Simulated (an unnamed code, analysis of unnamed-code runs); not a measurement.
# NbInO4 (P2/c): a line between two Nb sites for an added electron, part 2 of 2

Question: does an added electron stay on the Nb atom where it is started in NbInO4 (P2/c), and if so, how high is the barrier for a hop to another Nb site nearby? Model: a cell of 96 host atoms.

unnamed code; plane-wave PAW DFT, PBEsol+U; relaxation of all atoms of a supercell at fixed charge in a uniform background; PAW set soft_1.

So far. Step 2 (The cell without the carrier): The largest displacement from an ideal site is 0.014 Å. Step 3 (The electron on the first site): The largest changes of the moments are 0.47 μB on Nb49, -0.01 μB on O7 and -0.01 μB on O56. The largest part sits on the chosen site.

**4. The electron on the second site**

The same start is made on the second site, to get the end of the hop.

B.relax/input.yaml reads:

```yaml
crystal:
  lattice:
    - [9.69921358, 0.0, -0.01166243]
    - [0.0, 11.59256878, 0.0]
    - [-0.16717618, 0.0, 10.28522147]
  atoms:
    - { symbol: Nb, position: [0.000112, 0.411284, 0.37514] }
    - { symbol: Nb, position: [0.000108, 0.088916, 0.12513] }
[... 4 atom lines left out ...]
    - { symbol: O, position: [0.369926, 0.308962, 0.298901] }
[... 27 atom lines left out ...]
    - { symbol: O, position: [0.382047, 0.546644, 0.297294] }
[... 13 atom lines left out ...]
    - { symbol: Nb, position: [0.500114, 0.411329, 0.375129] }
[... 7 atom lines left out ...]
    - { symbol: O, position: [0.617408, 0.436615, 0.227452] }
[... 16 atom lines left out ...]
    - { symbol: Nb, position: [0.500129, 0.588913, 0.125103], spin: 1.0 }
[... 9 atom lines left out ...]
    - { symbol: O, position: [0.607368, 0.550526, 0.468783] }
[... 11 atom lines left out ...]
    - { symbol: O, position: [0.61823, 0.546609, 0.952934] }
total_charge: -1
basis:
  ecutwfc: 420
  xc_grid: 2
hamiltonian:
  xc: pbesol
  hubbard:
    sites: [{ species: Nb, l: d, u_eff: 5.0 }]
    projectors: ortho-atomic
  pseudopotentials: { kind: paw, paw: { folder: soft_1 }, xc_functional: pbe }
kpoints:
  mp_grid: { grid: [1, 1, 1] }
magnetization:
  spin_polarized: true
  initial_magnetization: 1
  spin_locking: { lock_magnetization: hard }
scf:
  occupations: { method: fermi_dirac, width: 0.01 }
  max_iter: 120
  lower_state_search: "off"
output:
  forces: true
relax:
  f_tol: 0.015
  max_steps: 70
  escape_saddle: false
checkpoint:
  write: "../B.relax.run"
  compress: false
  write_wavefunctions: true
  write_every: 100000
```

Run with:

```sh
dft run input.yaml --threads 32 --pin off --max-ram 84787MiB --backend cuda --events-out ev --progress --plain --runs-dir out --max-vram 78GiB
```

Numbers of over 12 decimals in the logs are rounded to 6 here.

Log:

```text
[...]
Crystal: 96 atoms, lattice volume = 1156.435 Å³
Basis set: ecut = 420 eV, 22631 PW (Γ), exchange–correlation on 144×160×144 points (8 copies of the dense FFT grid, shifted against one another)
Bands: 497, of which v1, the nominal top of the filled ones, is band 401 counted from 1 (400 counted from 0)
Symmetry: 1 space group operations
[...]
k-points: 1
[...]
Starting moments: Σ|m| = 1 μB on 1 of 96 sites
[...]
SCF iter   1: F=—  HF=-196202.977426 eV  |Δ(HF+E_count)|=         —  Δρ=4.34e-2 (↑4.34e-2 ↓4.32e-2)  dr2=9.11e1  dr2_m=2.06e-1  M=1.000 μB ∫|m|=1.272 μB  Hψ=3385
[...]
SCF iter   2: F=—  HF=-196192.789309 eV  |Δ(HF+E_count)|=    1.02e1  Δρ=2.67e-2 (↑2.67e-2 ↓2.65e-2)  dr2=2.76e1  dr2_m=1.13e-1  M=1.000 μB ∫|m|=1.285 μB  Hψ=1476
[...]
Per-site moments (μB) at R_I (Å): [(0.000260237, 0.780406), (0.000378664, 0.780103), (6.548200388453354e-5, 0.874486), [... 6 left out ...]
Free energy (F): -196190.954240 eV
[...]
Internal energy: -196190.954240 eV  (E = F + TS)
E sigma→0 (E₀):  -196190.954240 eV
Fermi energy:    11.831683 (↑ 11.833227, ↓ 10.757740) eV
[...]
--- Forces (eV/Å), atoms counted from 1 ---
  atom   1  Nb    -0.00311970     0.00247469     0.00371917
  atom   2  Nb     0.00011286    -0.00009288     0.00010395
  [... 4 atoms left out ...]
  [... 90 more lines of this table ...]
  max |Σ_I F_I| component: 1.99e-5 eV/Å
--- Band table (eV) ---
[...]
Occupation matrices written to <dir>
--- Relaxed structure (6 steps of the walk, 6 accepted, 0 SCFs on fresh bases) ---
  F+E_penalty+E_count = -196190.95423954 eV   max|allowed force component| = 1.064e-2 eV/Å
  atoms:
    - { symbol: Nb, position: [0.000116, 0.411076, 0.375004] }
    - { symbol: Nb, position: [0.000129, 0.088726, 0.125109] }
    [... 4 atoms left out ...]
  [... 90 more lines of this table ...]
[key lines of the parts left out:]
SCF converged after 8 iterations
Magnetization: 1.0000 μB (401.0000 up, 400.0000 down)
```

Run time: 9 s. Hardware: 1 × NVIDIA GB200 with 32 threads of Arm Neoverse V2, shared host; peak memory 1.9 GiB.

Distances from Nb74 without and with the electron:

| atom | without (Å) | with (Å) |
| --- | --- | --- |
| O30 | 1.89 | 1.99 |
| O77 | 1.89 | 1.99 |
| O96 | 1.98 | 2.03 |
| O35 | 1.98 | 2.03 |
| O10 | 2.14 | 2.18 |
| O57 | 2.14 | 2.18 |

The largest changes of the moments are 0.47 μB on Nb74, -0.01 μB on O30 and -0.01 μB on O77. The largest part sits on the chosen site.

**5. Points on the line between the two structures**

All atoms move on the straight line between the two relaxed structures, 1.36 amu^1/2 Å long in mass-weighted terms. Each point starts from the state of the point before, once from either end, so that both localised states can be followed; the midpoint is also started with the carrier shared.

A.x0500/input.yaml reads:

```yaml
crystal:
  lattice:
    - [9.69921358, 0.0, -0.01166243]
    - [0.0, 11.59256878, 0.0]
    - [-0.16717618, 0.0, 10.28522147]
  atoms:
    - { symbol: Nb, position: [0.000126, 0.41149, 0.375057] }
    - { symbol: Nb, position: [-0.000425, 0.088958, 0.12516] }
[... 7 atom lines left out ...]
    - { symbol: O, position: [0.391327, 0.449443, 0.029026] }
[... 24 atom lines left out ...]
    - { symbol: O, position: [0.388632, 0.549069, 0.280274] }
[... 13 atom lines left out ...]
    - { symbol: Nb, position: [0.499687, 0.412139, 0.374536], spin: 1.0 }
[... 7 atom lines left out ...]
    - { symbol: O, position: [0.611645, 0.451407, 0.219948] }
[... 16 atom lines left out ...]
    - { symbol: Nb, position: [0.500577, 0.588328, 0.125674] }
[... 9 atom lines left out ...]
    - { symbol: O, position: [0.608939, 0.551023, 0.471194] }
[... 11 atom lines left out ...]
    - { symbol: O, position: [0.609896, 0.548777, 0.967292] }
total_charge: -1
basis:
  ecutwfc: 420
  xc_grid: 2
hamiltonian:
  xc: pbesol
  hubbard:
    sites: [{ species: Nb, l: d, u_eff: 5.0 }]
    projectors: ortho-atomic
  pseudopotentials: { kind: paw, paw: { folder: soft_1 }, xc_functional: pbe }
kpoints:
  mp_grid: { grid: [1, 1, 1] }
magnetization:
  spin_polarized: true
  initial_magnetization: 1
  spin_locking: { lock_magnetization: hard }
scf:
  occupations: { method: fermi_dirac, width: 0.01 }
  max_iter: 120
  lower_state_search: "off"
output:
  forces: true
  eigenvalues: true
  eigenstates: { localisation: true }
  write_density: true
  write_potential: true
  volumetric_format: npy
checkpoint:
  read: "../A.x0375.run"
  write: "../A.x0500.run"
  compress: false
  write_wavefunctions: true
  write_every: 100000
```

Log:

```text
[...]
Warning: checkpoint.read: the run can stay near the saved state's solution: 96 site(s) moved relative to the saved geometry (max |Δs| = 9.440e-4 fractional); [...]
[...]
device memory: the entry about to start is reckoned to put 7.0 GiB on a device that reports 175.8 GiB free (of which the cap on the GPU budget leaves the run 78.0 GiB)
GPU FFT provider: cuFFT
GPU libraries: cuBLAS 13.8.1, cuFFT 12.4.0, cuSOLVER 12.3.2
GPU matrix products: emulated (plane waves: as basis.precision tells), large ones in fixed point in workspaces of 1.00 GiB
Crystal: 96 atoms, lattice volume = 1156.435 Å³
Basis set: ecut = 420 eV, 22631 PW (Γ), exchange–correlation on 144×160×144 points (8 copies of the dense FFT grid, shifted against one another)
Bands: 497, of which v1, the nominal top of the filled ones, is band 401 counted from 1 (400 counted from 0)
Symmetry: 1 space group operations
[...]
k-points: 1
[...]
Starting moments: Σ|m| = 1 μB on 1 of 96 sites; this step starts from the density that it was given
[...]
GPU buffer pool allocated for 414720 grid points (all kernels)
GPU transforms: local potential and band sums: pruned to the plane-wave sphere, on 72×80×72
[...]
iter 1 solved again at ethr=9.21e-7 eV; its pass at ethr=3.10e-3 eV (dr2=7.38e-3 eV) is discarded
[...]
SCF iter  17: F=-196190.723270 eV  HF=-196190.723270 eV  |Δ(HF+E_count)|=   2.10e-8  Δρ=1.50e-7 (↑1.50e-7 ↓1.27e-7)  dr2=3.20e-10  dr2_m=1.20e-10  M=1.000 μB ∫|m|=1.179 μB  Hψ=5533
SCF 1 converged in 17 iterations: F = -196190.723270 eV  dr2 = 3.20e-10
[...]
SCF converged after 17 iterations
[...]
Magnetization: 1.0000 μB (401.0000 up, 400.0000 down)
Absolute magnetization: 1.1828 μB (∫|ρ↑−ρ↓|, with the PAW one-centre terms)
[...]
Per-site moments (μB) at R_I (Å): [(0.000645341, 0.779064), (0.00247697, 0.776269), (0.00398125, 0.875815), [... 6 left out ...]
Free energy (F): -196190.723270 eV
[...]
Internal energy: -196190.723270 eV  (E = F + TS)
E sigma→0 (E₀):  -196190.723270 eV
Fermi energy:    12.035520 (↑ 12.035703, ↓ 10.782338) eV
[...]
--- Forces (eV/Å), atoms counted from 1 ---
  atom   1  Nb     0.01807048    -0.19166106     0.12516133
  atom   2  Nb     0.07387307     0.14882672     0.09758792
  [... 4 atoms left out ...]
  [... 90 more lines of this table ...]
  max |Σ_I F_I| component: 5.60e-6 eV/Å
--- Band table (eV) ---
[...]
Occupation matrices written to <dir>
```

The job ended after 3.2 s (1 × NVIDIA GB200 with 32 threads; peak memory 1.5 GiB; 15 s of CPU time).

From eigenstates.tsv, first k-point; energies on the run's zero. The participation number counts the atoms that a state is spread over, of 96; bands count from 0.

| spin | band | energy (eV) | occupation | participation | largest share on | share |
| --- | --- | --- | --- | --- | --- | --- |
| down | 394 | 8.774 | 1.00 | 39.6 | O18 | 0.05 |
| down | 395 | 8.797 | 1.00 | 30.4 | O60 | 0.07 |
| down | 396 | 8.880 | 1.00 | 20.1 | O57 | 0.14 |
| down | 397 | 8.885 | 1.00 | 25.0 | O84 | 0.11 |
| down | 398 | 8.944 | 1.00 | 7.0 | O7 | 0.33 |
| down | 399 | 9.039 | 1.00 | 7.0 | O56 | 0.32 |
| down | 400 | 12.526 | 0.00 | 19.4 | Nb74 | 0.18 |
| down | 401 | 12.562 | 0.00 | 45.7 | Nb74 | 0.07 |
| down | 402 | 12.573 | 0.00 | 37.2 | Nb74 | 0.07 |
| down | 403 | 12.710 | 0.00 | 27.6 | Nb61 | 0.09 |
| down | 404 | 12.844 | 0.00 | 29.3 | Nb74 | 0.10 |
| up | 395 | 8.794 | 1.00 | 30.1 | O60 | 0.08 |
| up | 396 | 8.878 | 1.00 | 21.9 | O57 | 0.13 |
| up | 397 | 8.884 | 1.00 | 25.4 | O84 | 0.10 |
| up | 398 | 8.941 | 1.00 | 7.7 | O7 | 0.31 |
| up | 399 | 9.042 | 1.00 | 7.0 | O56 | 0.32 |
| up | 400 | 11.579 | 1.00 | 4.2 | Nb49 | 0.47 |
| up | 401 | 12.493 | 0.00 | 15.7 | Nb74 | 0.22 |
| up | 402 | 12.552 | 0.00 | 43.7 | Nb74 | 0.07 |
| up | 403 | 12.568 | 0.00 | 32.1 | Nb74 | 0.10 |
| up | 404 | 12.722 | 0.00 | 29.0 | Nb61 | 0.09 |
| up | 405 | 12.847 | 0.00 | 34.0 | Nb74 | 0.09 |

Under PBEsol+U (5 eV) at the zone centre alone, the highest filled state is spin up, spread over 4 of 96 atoms, and the lowest empty one, 0.91 eV above it, is spin up, spread over 16 of 96 atoms.

The largest moments in the atoms' spheres: Nb49 0.43, Nb74 0.01, O56 -0.01, O7 -0.01, Nb86 0.01, O35 -0.01 μB.

Free energies from the first end:

| started from | fraction | energy (eV) | moment change on Nb49 (μB) | on Nb74 (μB) |
| --- | --- | --- | --- | --- |
| first site | 0 | 0.000 | 0.47 | 0.01 |
| first site | 0.125 | 0.015 | 0.46 | 0.01 |
| first site | 0.25 | 0.058 | 0.45 | 0.01 |
| first site | 0.375 | 0.131 | 0.44 | 0.01 |
| first site | 0.5 | 0.231 | 0.43 | 0.01 |
| first site | 0.625 | 0.358 | 0.42 | 0.02 |
| second site | 0.875 | 0.015 | 0.01 | 0.46 |
| second site | 0.75 | 0.058 | 0.01 | 0.45 |
| second site | 0.625 | 0.131 | 0.01 | 0.44 |
| second site | 0.5 | 0.231 | 0.01 | 0.43 |
| second site | 0.375 | 0.358 | 0.02 | 0.42 |
| shared | 0.5 | 0.366 | 0.27 | 0.27 |
| second site | 1 | 0.000 | 0.01 | 0.47 |

**6. Outcome**

| Property | Result |
| --- | --- |
| barrier forward | 0.23 eV |
| barrier backward | 0.23 eV |
| distance of the two sites without the carrier | 3.29 Å |
| carrier at the midpoint | on one site |

In words: On this line the electron must cross 0.23 eV to hop 3.29 Å; both ends have the same energy within 0.005 eV. At the midpoint the lowest state found keeps the carrier on one site, so the two localised curves cross in a cusp. This suggests weak coupling and a hop slower than the barrier alone implies, though U itself penalises the shared state. With an assumed attempt frequency of 1e13 per second the rate at 300 K would be 1e+09 per second for this barrier, if every crossing succeeded. A straight line need not be the lowest path, so the true barrier at this U can be lower, or higher if the ends can still break their symmetry. No run compares the localised electron with one spread in the band, so its binding is unknown and the barrier may exceed it. The program's search for lower electronic states was switched off in all runs, so that each state is followed; none is shown to be the lowest at its structure. No image-charge correction is applied; it nearly cancels along the line while the charge stays localised. Keep in mind: sampling at the zone centre alone can move energies of charged and open-shell states by tenths of an eV or more in cells of this size; gap and trapping depend on the U chosen (Nb d 5.0 eV); spin–orbit coupling, which can matter with heavy atoms, is left out.

[Logs are printed without paths, hosts, clocks, repeated set-up lines and the standing remarks that a program may print on its own settings, such as how far it seeks lower states.]

[Hosts, paths, dates, database ids (printed as entryN), source tags and the programs' standing remarks are cut or masked in the printed files.]
